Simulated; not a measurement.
# Si (Fd-3m): B_Si, q = −1

One charge state (−1) of a substitutional impurity in Si (Fd-3m), run in a cell of 64 host atoms with 1 Si taken out and 1 B put in.

Method: plane-wave PAW DFT, PBE; relaxation and single points of a defect supercell at fixed charge in a uniform background.

### Step 1. Set-up

The cell holds 64 atoms: 63 Si and 1 B. Cell: a = 10.939 Å, b = 10.939 Å, c = 10.939 Å, α = 90.0°, β = 90.0°, γ = 90.0°. It derives from Si (space group Fd-3m). Nearest the centre at fractional (0.500, 0.500, 0.500): B57 at 0.00 Å, Si23 at 2.37 Å, Si38 at 2.37 Å, Si16 at 2.37 Å, Si61 at 2.37 Å, Si60 at 3.87 Å, Si19 at 3.87 Å, Si12 at 3.87 Å. The cell carries charge −1.

Coordinates:

```xyz
64
Lattice="10.9391 0.0000 0.0000 0.0000 10.9391 0.0000 0.0000 0.0000 10.9391" Properties=species:S:1:pos:R:3 pbc="T T T"
Si    0.0000    0.0000    0.0000
Si    0.0000    2.7348    2.7348
Si    2.7348    0.0000    2.7348
Si    2.7348    2.7348    0.0000
Si    1.3674    1.3674    1.3674
Si    1.3674    4.1022    4.1022
Si    4.1022    1.3674    4.1022
Si    4.1022    4.1022    1.3674
Si    0.0000    0.0000    5.4695
Si    0.0000    2.7348    8.2043
Si    2.7348    0.0000    8.2043
Si    2.7348    2.7348    5.4695
Si    1.3674    1.3674    6.8369
Si    1.3674    4.1022    9.5717
Si    4.1022    1.3674    9.5717
Si    4.1022    4.1022    6.8369
Si    0.0000    5.4695    0.0000
Si    0.0000    8.2043    2.7348
Si    2.7348    5.4695    2.7348
Si    2.7348    8.2043    0.0000
Si    1.3674    6.8369    1.3674
Si    1.3674    9.5717    4.1022
Si    4.1022    6.8369    4.1022
Si    4.1022    9.5717    1.3674
Si    0.0000    5.4695    5.4695
Si    0.0000    8.2043    8.2043
Si    2.7348    5.4695    8.2043
Si    2.7348    8.2043    5.4695
Si    1.3674    6.8369    6.8369
Si    1.3674    9.5717    9.5717
Si    4.1022    6.8369    9.5717
Si    4.1022    9.5717    6.8369
Si    5.4695    0.0000    0.0000
Si    5.4695    2.7348    2.7348
Si    8.2043    0.0000    2.7348
Si    8.2043    2.7348    0.0000
Si    6.8369    1.3674    1.3674
Si    6.8369    4.1022    4.1022
Si    9.5717    1.3674    4.1022
Si    9.5717    4.1022    1.3674
Si    5.4695    0.0000    5.4695
Si    5.4695    2.7348    8.2043
Si    8.2043    0.0000    8.2043
Si    8.2043    2.7348    5.4695
Si    6.8369    1.3674    6.8369
Si    6.8369    4.1022    9.5717
Si    9.5717    1.3674    9.5717
Si    9.5717    4.1022    6.8369
Si    5.4695    5.4695    0.0000
Si    5.4695    8.2043    2.7348
Si    8.2043    5.4695    2.7348
Si    8.2043    8.2043    0.0000
Si    6.8369    6.8369    1.3674
Si    6.8369    9.5717    4.1022
Si    9.5717    6.8369    4.1022
Si    9.5717    9.5717    1.3674
B     5.4695    5.4695    5.4695
Si    5.4695    8.2043    8.2043
Si    8.2043    5.4695    8.2043
Si    8.2043    8.2043    5.4695
Si    6.8369    6.8369    6.8369
Si    6.8369    9.5717    9.5717
Si    9.5717    6.8369    9.5717
Si    9.5717    9.5717    6.8369
```

The host's dielectric constants go in as inputs: 12.98 for the electrons alone, 12.98 with the ions, from a response run on this crystal (DFPT, PBE) at that run's own cell.

The cell's shortest repeat is 10.9 Å.

Spin is on, and the cell's moment is fixed at 2 μB.

### Step 2. Relaxing the atoms, PBE

Random displacements of about 0.03 Å break the site symmetry at the start, so that the relaxation can reach a distorted minimum if there is one. Forces are taken at the zone centre alone. The cell holds 1 electron more than the neutral one, with a uniform background that keeps it neutral on the whole. The moment is locked at 2 μB to get this spin state; other moments, where tried, are runs of their own.

The input, qm1_M2.relax_smeared/input.yaml:

```yaml
crystal:
  lattice:
    - [5.46954298, 0.0, 0.0]
    - [0.0, 5.46954298, 0.0]
    - [0.0, 0.0, 5.46954298]
  atoms:
    - { symbol: Si, position: [0.0, 0.0, 0.0] }
    - { symbol: Si, position: [0.0, 0.5, 0.5] }
    - { symbol: Si, position: [0.5, 0.0, 0.5] }
    - { symbol: Si, position: [0.5, 0.5, 0.0] }
    - { symbol: Si, position: [0.25, 0.25, 0.25] }
    - { symbol: Si, position: [0.25, 0.75, 0.75] }
    - { symbol: Si, position: [0.75, 0.25, 0.75] }
    - { symbol: Si, position: [0.75, 0.75, 0.25] }
  supercell: [2, 2, 2]
  defects: [{ substitution: { at: 56, symbol: B } }]
total_charge: -1
basis:
  ecutwfc: 420
  xc_grid: 2
hamiltonian:
  xc: pbe
  pseudopotentials: { kind: paw, paw: { folder: soft_1 } }
kpoints:
  mp_grid: { grid: [1, 1, 1] }
magnetization:
  spin_polarized: true
  initial_magnetization: 2
  spin_locking: { lock_magnetization: hard }
scf:
  occupations: { method: fermi_dirac, width: 0.01 }
  max_iter: 60
output:
  forces: true
  charged_corrections: { epsilon: 12.98, static_epsilon: 12.98 }
relax:
  f_tol: 0.008
  max_steps: 80
  random_displacement: { amplitude: 0.03, seed: 6 }
checkpoint:
  write: "../qm1_M2.relax_smeared.run"
  compress: false
  write_wavefunctions: true
  write_every: 100000
```

On the command line:

```console
$ dft run input.yaml --threads 4 --pin off --max-ram 7536MiB --backend cpu --events-out ev --progress --plain --runs-dir out
```

Numbers of over 12 decimals in the logs are rounded to 6 here.

Output:

```text
[... repeated set-up lines and file paths are left out, and long positions are rounded to six places ...]
Engine: dft, aarch64-unknown-linux-gnu
Pseudopotentials: kind: paw
Pseudopotential: Si, paw, valence charge 4, recommended cutoff 420 eV (normal), soft_1/Si.paw
Pseudopotential: B, paw, valence charge 3, recommended cutoff 420 eV (normal), soft_1/B.paw
Functional definition: PBE
  parameter kappa = 0.804
  parameter beta = 0.066725
  exchange = pbe_x(kappa = kappa, mu = beta*pi^2/3)
  correlation = pbe_c(beta = beta)
Crystal: 64 atoms, lattice volume = 1309.010 Å³
Basis set: ecut = 420 eV, 25677 PW (Γ), exchange–correlation on 150×150×150 points (8 copies of the dense FFT grid, shifted against one another)
Bands: 193, of which v1, the nominal top of the filled ones, is band 128 counted from 1 (127 counted from 0)
Symmetry: 1 space group operations
k-points: 1
Non-local potential: Si, projectors of the file, l = 0: 2, l = 1: 2, l = 2: 1
Non-local potential: B, projectors of the file, l = 0: 2, l = 1: 2, l = 2: 1
PAW form: soft (Blöchl's): semilocal exchange-correlation on the pseudo side does not see the compensation charge
PAW one-centre angular grid: Si, 110 points (default); XC on 64 Gauss nodes
PAW one-centre angular grid: B, 110 points (default); XC on 64 Gauss nodes
Initial density: superposition of atomic densities (chi_scale 0.1, normalization cell)
Starting moments: Σ|m| = 2 μB on 64 of 64 sites
Initial wavefunctions: pseudopotential atomic-orbital guess
Functional: x = pbe(κ = 0.804, μ = 0.219515), c = pbe(β = 0.066725)
SCF iter   1: F=—  HF=-40202.264815 eV  |F-HF|=—  |Δ(HF+E_count)|=         —  Δρ=2.34e-2 (↑2.34e-2 ↓2.32e-2)  dr2=2.74e1  dr2_m=5.21e-3  M=2.000 μB ∫|m|=2.000 μB  β_m=0.30  ethr=3.10e-3  ⟨swp⟩=7.0  Hψ=2022  notcnv=0  defer=54
preconditioner: auto → Resta (q_TF=auto, 2.079 Å⁻¹)  ε∞=5.2  [insulator: Δε(μ)=0.030 eV  Ē_g=8.029 eV  σ=0.010 eV  W_gap=0.63  n_scr=202 (ndim 8)  ℏωp=16.4 eV  f_vac=0.000  D(μ)=53.77/eV (n_scr^D=460)  ε∞_Penn≈5.2]
spin=Collinear: Resta preconditioning applied to the charge; magnetization (m = ρ↑ − ρ↓) channel mixes plain (no charge-response kernel on spin).
SCF iter   2: F=—  HF=-40199.468445 eV  |F-HF|=—  |Δ(HF+E_count)|=    2.80e0  Δρ=1.74e-2 (↑1.74e-2 ↓1.73e-2)  dr2=1.49e1  dr2_m=3.02e-3  M=2.000 μB ∫|m|=2.000 μB  β_m=0.65  ethr=3.10e-3  ⟨swp⟩=1.0  Hψ=444  notcnv=0  defer=55
SCF iter   3: F=—  HF=-40196.195135 eV  |F-HF|=—  |Δ(HF+E_count)|=    3.27e0  Δρ=1.88e-3 (↑1.87e-3 ↓1.88e-3)  dr2=4.46e-1  dr2_m=1.61e-4  M=2.000 μB ∫|m|=2.013 μB  β_m=0.70  ethr=3.10e-3  ⟨swp⟩=2.0  Hψ=458  notcnv=0  defer=55
SCF iter   4: F=—  HF=-40196.246230 eV  |F-HF|=—  |Δ(HF+E_count)|=   5.11e-2  Δρ=8.92e-4 (↑8.92e-4 ↓8.56e-4)  dr2=1.37e-1  dr2_m=1.06e-4  M=2.000 μB ∫|m|=2.026 μB  β_m=0.85  ethr=1.74e-4  ⟨swp⟩=2.5  Hψ=597  notcnv=0  defer=108
SCF iter   5: F=—  HF=-40196.291963 eV  |F-HF|=—  |Δ(HF+E_count)|=   4.57e-2  Δρ=1.99e-4 (↑1.99e-4 ↓1.87e-4)  dr2=2.71e-3  dr2_m=8.21e-5  M=2.000 μB ∫|m|=2.038 μB  β_m=0.93  ethr=5.37e-5  ⟨swp⟩=3.0  Hψ=490  notcnv=0  defer=108
SCF iter   6: F=—  HF=-40196.293558 eV  |F-HF|=—  |Δ(HF+E_count)|=   1.60e-3  Δρ=8.32e-5 (↑8.32e-5 ↓7.05e-5)  dr2=8.45e-4  dr2_m=1.40e-5  M=2.000 μB ∫|m|=2.039 μB  β_m=0.96  ethr=1.06e-6  ⟨swp⟩=2.0  Hψ=533  notcnv=0  defer=108
SCF iter   7: F=—  HF=-40196.293279 eV  |F-HF|=—  |Δ(HF+E_count)|=   2.79e-4  Δρ=3.96e-5 (↑3.96e-5 ↓2.03e-5)  dr2=1.14e-4  dr2_m=3.29e-6  M=2.000 μB ∫|m|=2.041 μB  β_m=0.98  ethr=3.30e-7  ⟨swp⟩=2.0  Hψ=621  notcnv=0  defer=108
SCF iter   8: F=—  HF=-40196.293336 eV  |F-HF|=—  |Δ(HF+E_count)|=   5.69e-5  Δρ=1.51e-5 (↑1.51e-5 ↓1.05e-5)  dr2=1.85e-5  dr2_m=4.86e-7  M=2.000 μB ∫|m|=2.042 μB  β_m=0.99  ethr=4.45e-8  ⟨swp⟩=2.0  Hψ=538  notcnv=0  defer=108
SCF iter   9: F=—  HF=-40196.293346 eV  |F-HF|=—  |Δ(HF+E_count)|=   1.01e-5  Δρ=6.23e-6 (↑6.23e-6 ↓3.89e-6)  dr2=4.61e-6  dr2_m=8.39e-8  M=2.000 μB ∫|m|=2.043 μB  β_m=1.00  ethr=7.22e-9  ⟨swp⟩=2.0  Hψ=539  notcnv=0  defer=108
SCF iter  10: F=—  HF=-40196.293347 eV  |F-HF|=—  |Δ(HF+E_count)|=   9.32e-7  Δρ=2.75e-6 (↑2.75e-6 ↓1.80e-6)  dr2=4.58e-7  dr2_m=2.28e-8  M=2.000 μB ∫|m|=2.043 μB  β_m=1.00  ethr=6.25e-10  ⟨swp⟩=4.5  Hψ=1051  notcnv=0
SCF iter  11: F=—  HF=-40196.293347 eV  |F-HF|=—  |Δ(HF+E_count)|=   3.51e-7  Δρ=1.30e-6 (↑1.30e-6 ↓8.21e-7)  dr2=9.48e-8  dr2_m=5.07e-9  M=2.000 μB ∫|m|=2.043 μB  β_m=1.00  ethr=1.79e-10  ⟨swp⟩=3.0  Hψ=885  notcnv=0
SCF iter  12: F=-40196.293347 eV  HF=-40196.293347 eV  |F-HF|=2.00e-8  |Δ(HF+E_count)|=   7.00e-8  Δρ=6.52e-7 (↑6.52e-7 ↓5.48e-7)  dr2=3.84e-8  dr2_m=8.63e-10  M=2.000 μB ∫|m|=2.043 μB  ethr=3.70e-11  ⟨swp⟩=3.0  Hψ=822  notcnv=0
SCF 1 converged in 12 iterations: F = -40196.293347 eV  dr2 = 3.84e-8
  greatest PAW one-centre occupation: 0.629 electrons in one spin orbital (limit 2), on the Si atom at site 0 (counted from 0), in its partial waves of l = 0
relax step   1: F+E_penalty+E_count = -40196.29334711 eV  Δ(F+E_penalty+E_count) = +0.000e0 eV  max|allowed force component| = 1.506e0 eV/Å  Δτ_max = 0.0000 Å  (12 SCF iters, dr2 threshold 1.60e-6 eV, accepted)
[... the SCF cycles and remarks between the steps are left out from here to the last step ...]
relax step   2: F+E_penalty+E_count = -40197.74879748 eV  Δ(F+E_penalty+E_count) = -1.455e0 eV  max|allowed force component| = 6.938e-1 eV/Å  Δτ_max = 0.1985 Å  (7 SCF iters, dr2 threshold 1.00e-4 eV, accepted)
relax step   3: F+E_penalty+E_count = -40197.93236644 eV  Δ(F+E_penalty+E_count) = -1.836e-1 eV  max|allowed force component| = 3.464e-1 eV/Å  Δτ_max = 0.0707 Å  (7 SCF iters, dr2 threshold 3.01e-5 eV, accepted)
relax step   4: F+E_penalty+E_count = -40198.01664953 eV  Δ(F+E_penalty+E_count) = -8.428e-2 eV  max|allowed force component| = 7.654e-2 eV/Å  Δτ_max = 0.0630 Å  (6 SCF iters, dr2 threshold 2.54e-5 eV, accepted)
relax step   5: F+E_penalty+E_count = -40198.02017120 eV  Δ(F+E_penalty+E_count) = -3.522e-3 eV  max|allowed force component| = 1.022e-2 eV/Å  Δτ_max = 0.0088 Å  (7 SCF iters, dr2 threshold 3.66e-7 eV, accepted)
SCF iter   1: F=—  HF=-40198.020928 eV  |F-HF|=—  |Δ(HF+E_count)|=         —  Δρ=3.39e-5 (↑3.39e-5 ↓3.33e-5)  dr2=5.66e-5  dr2_m=6.68e-7  M=2.000 μB ∫|m|=2.077 μB  β_m=0.30  ethr=2.57e-7  ⟨swp⟩=5.0  Hψ=905  notcnv=0  defer=108
SCF iter   2: F=—  HF=-40198.020309 eV  |F-HF|=—  |Δ(HF+E_count)|=   6.19e-4  Δρ=2.52e-5 (↑2.52e-5 ↓2.45e-5)  dr2=2.95e-5  dr2_m=4.03e-7  M=2.000 μB ∫|m|=2.077 μB  β_m=0.65  ethr=2.21e-8  ⟨swp⟩=1.0  Hψ=444  notcnv=0  defer=108
SCF iter   3: F=—  HF=-40198.020307 eV  |F-HF|=—  |Δ(HF+E_count)|=   2.37e-6  Δρ=3.13e-6 (↑3.13e-6 ↓2.50e-6)  dr2=4.91e-7  dr2_m=2.01e-8  M=2.000 μB ∫|m|=2.077 μB  β_m=0.77  ethr=1.15e-8  ⟨swp⟩=2.0  Hψ=445  notcnv=0  defer=108
SCF iter   4: F=—  HF=-40198.020307 eV  |F-HF|=—  |Δ(HF+E_count)|=   2.81e-7  Δρ=1.52e-6 (↑1.52e-6 ↓1.04e-6)  dr2=1.17e-7  dr2_m=6.89e-9  M=2.000 μB ∫|m|=2.077 μB  β_m=0.88  ethr=2.50e-11  ⟨swp⟩=4.0  Hψ=1148  notcnv=0
iter 5 did not close the SCF: its close was put off for a magnetic moment that had not settled (scf_convergence_deferred on its scf_iter line)
SCF iter   5: F=-40198.020307 eV  HF=-40198.020307 eV  |F-HF|=1.06e-9  |Δ(HF+E_count)|=   9.08e-8  Δρ=6.01e-7 (↑6.01e-7 ↓3.42e-7)  dr2=2.58e-8  dr2_m=7.50e-10  M=2.000 μB ∫|m|=2.077 μB  β_m=0.94  ethr=2.50e-11  ⟨swp⟩=4.0  Hψ=1047  notcnv=0
SCF iter   6: F=-40198.020307 eV  HF=-40198.020307 eV  |F-HF|=7.86e-10  |Δ(HF+E_count)|=   1.22e-8  Δρ=1.81e-7 (↑1.81e-7 ↓1.61e-7)  dr2=3.91e-9  dr2_m=3.56e-11  M=2.000 μB ∫|m|=2.077 μB  ethr=1.01e-11  ⟨swp⟩=1.5  Hψ=1064  notcnv=0
SCF 6 converged in 6 iterations: F = -40198.020307 eV  dr2 = 3.91e-9
relax step   6: F+E_penalty+E_count = -40198.02030692 eV  Δ(F+E_penalty+E_count) = -1.357e-4 eV  max|allowed force component| = 2.850e-3 eV/Å  Δτ_max = 0.0017 Å  (6 SCF iters, accepted)
NSCF: frozen V_eff on 1 k-points
the band table was solved once a step of the walk had ended and its energy, with any forces and stress, was formed, with the checks that follow a solve (2336 applications of the Hamiltonian). They found nothing against the state; [...]
SCF converged after 6 iterations
Stability checked in part: among states of this total moment the steps that led to this state did not find it unstable. No probe was made; neither looks for a lower state of another moment (fixed_total_moment; see scf.lower_state_search)
Magnetization: 2.0000 μB (129.0000 up, 127.0000 down)
Absolute magnetization: 2.0810 μB (∫|ρ↑−ρ↓|, with the PAW one-centre terms)
Spin contamination: 0.0016 ħ² per cell (⟨S²⟩ above its minimum at these occupations)
Per-site moments (μB) at R_I (Å): [(0.0085128, 0.973612), (0.016917, 0.980253), (0.010214, 0.974998), [... 61 left out ...]
Free energy (F): -40198.020307 eV
Harris-Foulkes:  -40198.020307 eV  (|F-HF|=7.86e-10)
Internal energy: -40198.018893 eV  (E = F + TS)
E sigma→0 (E₀):  -40198.019600 eV
Entropy (-TS):   -0.001413 eV (-0.022 meV/atom)
Fermi energy:    6.329055 (↑ 6.617407, ↓ 6.036715) eV
--- Per-component energies (eV) ---
  E_band       = 258.562666
  E_kinetic    = 2604.302472
  E_local      = -1642.246714  (includes V_loc(G=0)·N_el)
  E_nonlocal   = 1433.463833
  E_hartree    = 502.048944
  E_xc         = -3580.766088
  E_vxc        = -3035.733516  (∫ρ·V_xc dr)
  E_paw        = -32308.941586  (= ΣΔE_a)
  E_vpaw       = -105.323391  (= ΣTr[D̂ρ^β])
  E_aug_tail   = 0.002340  (compensation charges beyond the density's cutoff)
  E_ewald      = -7205.882095
  E_smearing   = -0.001413  (= −TS)
  E_closure    = 0.000000  (closes the sum)
  E_deformation_potential = -12.201457  (in the stress; not in F)
  Σ components = -40198.020307   (vs F -40198.020307, Δ=0.00e0)
--- Forces (eV/Å), atoms counted from 1 ---
  atom   1  Si     0.00012209    -0.00064202     0.00121467
  atom   2  Si     0.00249999    -0.00078426    -0.00043512
  [... 9 atoms left out ...]
  atom  12  Si     0.00098230    -0.00137585    -0.00047056
  [... 3 atoms left out ...]
  atom  16  Si    -0.00071356     0.00161908     0.00219125
  [... 2 atoms left out ...]
  atom  19  Si     0.00105471    -0.00093564     0.00063854
  [... 3 atoms left out ...]
  atom  23  Si    -0.00030849    -0.00054520    -0.00214598
  [... 4 atoms left out ...]
  atom  28  Si     0.00008824    -0.00037989    -0.00029955
  [... 9 atoms left out ...]
  atom  38  Si    -0.00195300     0.00227139    -0.00079097
  [... 3 atoms left out ...]
  atom  42  Si     0.00053683    -0.00063547     0.00018626
  [... 1 atom left out ...]
  atom  44  Si     0.00147643    -0.00196336    -0.00027406
  [... 12 atoms left out ...]
  atom  57  B      0.00090517    -0.00034470     0.00078560
  [... 3 atoms left out ...]
  atom  61  Si    -0.00212475    -0.00028959     0.00059813
  [... 3 atoms left out ...]
  max |Σ_I F_I| component: 2.87e-6 eV/Å
--- Charged-cell corrections in eV (Makov–Payne, q = -1.000 e, ε = 12.980) ---
  F (periodic)     = -40198.020307  (uncorrected; the corrections below are reported, never added to it)
  E_corr1          = +0.143870  (monopole, q²α_M/2εL)
  F Makov-Payne    = -40197.876437  (F + E_corr1; no measured alignment; for a localised charge, not one spread in a band: unchecked)
  no potential alignment in this run, which stands beside a crystal: run the host's input off dft write-host-input, and read the two finished runs by dft place-levels (neither reads a slab, a wire or a sheet, whose cell leaves a vacuum)
--- Band table (eV) ---
  k-point 0 ↑: bands = ["-5.8450", "-4.8043", "-4.8032", "-4.7959", [... 185 left out ...] "10.6591", "10.6709", "10.6807", "10.6912"]
  k-point 0 ↓: bands = ["-5.8128", "-4.7678", "-4.7671", "-4.7606", [... 185 left out ...] "10.6919", "10.6930", "10.7154", "10.7211"]
--- Relaxed structure (6 steps of the walk, 6 accepted, 0 SCFs on fresh bases) ---
  F+E_penalty+E_count = -40198.02030692 eV   max|allowed force component| = 2.850e-3 eV/Å
  atoms:
    - { symbol: Si, position: [-6.948111893425635e-5, 0.000380, -0.000139] }
    - { symbol: Si, position: [-0.000215, 0.250554, 0.250124] }
    [... 9 atoms left out ...]
    - { symbol: Si, position: [0.254527, 0.255032, 0.501137] }
    [... 3 atoms left out ...]
    - { symbol: Si, position: [0.389499, 0.389165, 0.609321] }
    [... 2 atoms left out ...]
    - { symbol: Si, position: [0.254574, 0.501558, 0.254584] }
    [... 3 atoms left out ...]
    - { symbol: Si, position: [0.389479, 0.609801, 0.388803] }
    [... 4 atoms left out ...]
    - { symbol: Si, position: [0.254525, 0.745947, 0.498406] }
    [... 9 atoms left out ...]
    - { symbol: Si, position: [0.611918, 0.389597, 0.389243] }
    [... 3 atoms left out ...]
    - { symbol: Si, position: [0.498970, 0.254825, 0.745369] }
    [... 1 atom left out ...]
    - { symbol: Si, position: [0.745395, 0.255154, 0.498802] }
    [... 12 atoms left out ...]
    - { symbol: B, position: [0.499466, 0.500870, 0.500428] }
    [... 3 atoms left out ...]
    - { symbol: Si, position: [0.612478, 0.609673, 0.609247] }
    [... 3 atoms left out ...]
```

It took 80 s on 4 threads of Arm Neoverse V1, shared host; peak memory 1.7 GiB.

Relaxation path:

| step | energy less that of the first step (eV) | largest force component (eV/Å) |
| --- | --- | --- |
| 1 | 0.0000 | 1.5063 |
| 2 | -1.4555 | 0.6938 |
| 3 | -1.6390 | 0.3464 |
| 4 | -1.7233 | 0.0765 |
| 5 | -1.7268 | 0.0102 |
| 6 | -1.7270 | 0.0029 |

The atoms that moved most (Å, from the sites as typed, ahead of the random displacement, the mean shift of all atoms taken out):

| atom | dx | dy | dz | length |
| --- | --- | --- | --- | --- |
| Si61 | -0.141 | -0.168 | -0.168 | 0.276 |
| Si16 | 0.154 | 0.155 | -0.167 | 0.275 |
| Si23 | 0.154 | -0.166 | 0.156 | 0.275 |
| Si38 | -0.147 | 0.160 | 0.160 | 0.270 |
| Si44 | -0.055 | 0.056 | -0.008 | 0.079 |
| Si51 | -0.055 | -0.009 | 0.056 | 0.079 |
| Si34 | 0.008 | 0.054 | 0.054 | 0.077 |
| Si19 | 0.046 | 0.017 | 0.055 | 0.073 |

The largest force component ends at 0.0029 eV/Å, within the tolerance of 0.008 eV/Å. The energy fell by 1.73 eV, counted from the randomly displaced start.

Neighbours of B57 at the end:

| atom | distance (Å) |
| --- | --- |
| Si23 | 2.088 |
| Si16 | 2.088 |
| Si61 | 2.089 |
| Si38 | 2.115 |
| Si58 | 3.790 |
| Si28 | 3.790 |
| Si27 | 3.791 |
| Si19 | 3.796 |
| Si12 | 3.796 |
| Si50 | 3.798 |
| Si42 | 3.798 |
| Si60 | 3.798 |
| Si59 | 3.799 |
| Si44 | 3.803 |
| Si51 | 3.803 |
| Si34 | 3.804 |

(Part 1 of 2 ends here.)

[Logs are printed without paths, hosts, clocks, repeated set-up lines and the standing remarks that a program may print on its own settings, such as how far it seeks lower states.]

[Hosts, paths, dates, database ids (printed as entryN), source tags and the programs' standing remarks are cut or masked in the printed files.]

[A defect's name tells the site on which it was built; relaxed atoms can leave that site.]

[For some hosts the program warned that the k-mesh of the response run may be too coarse for force constants and the static dielectric constant; such warnings are not shown here.]
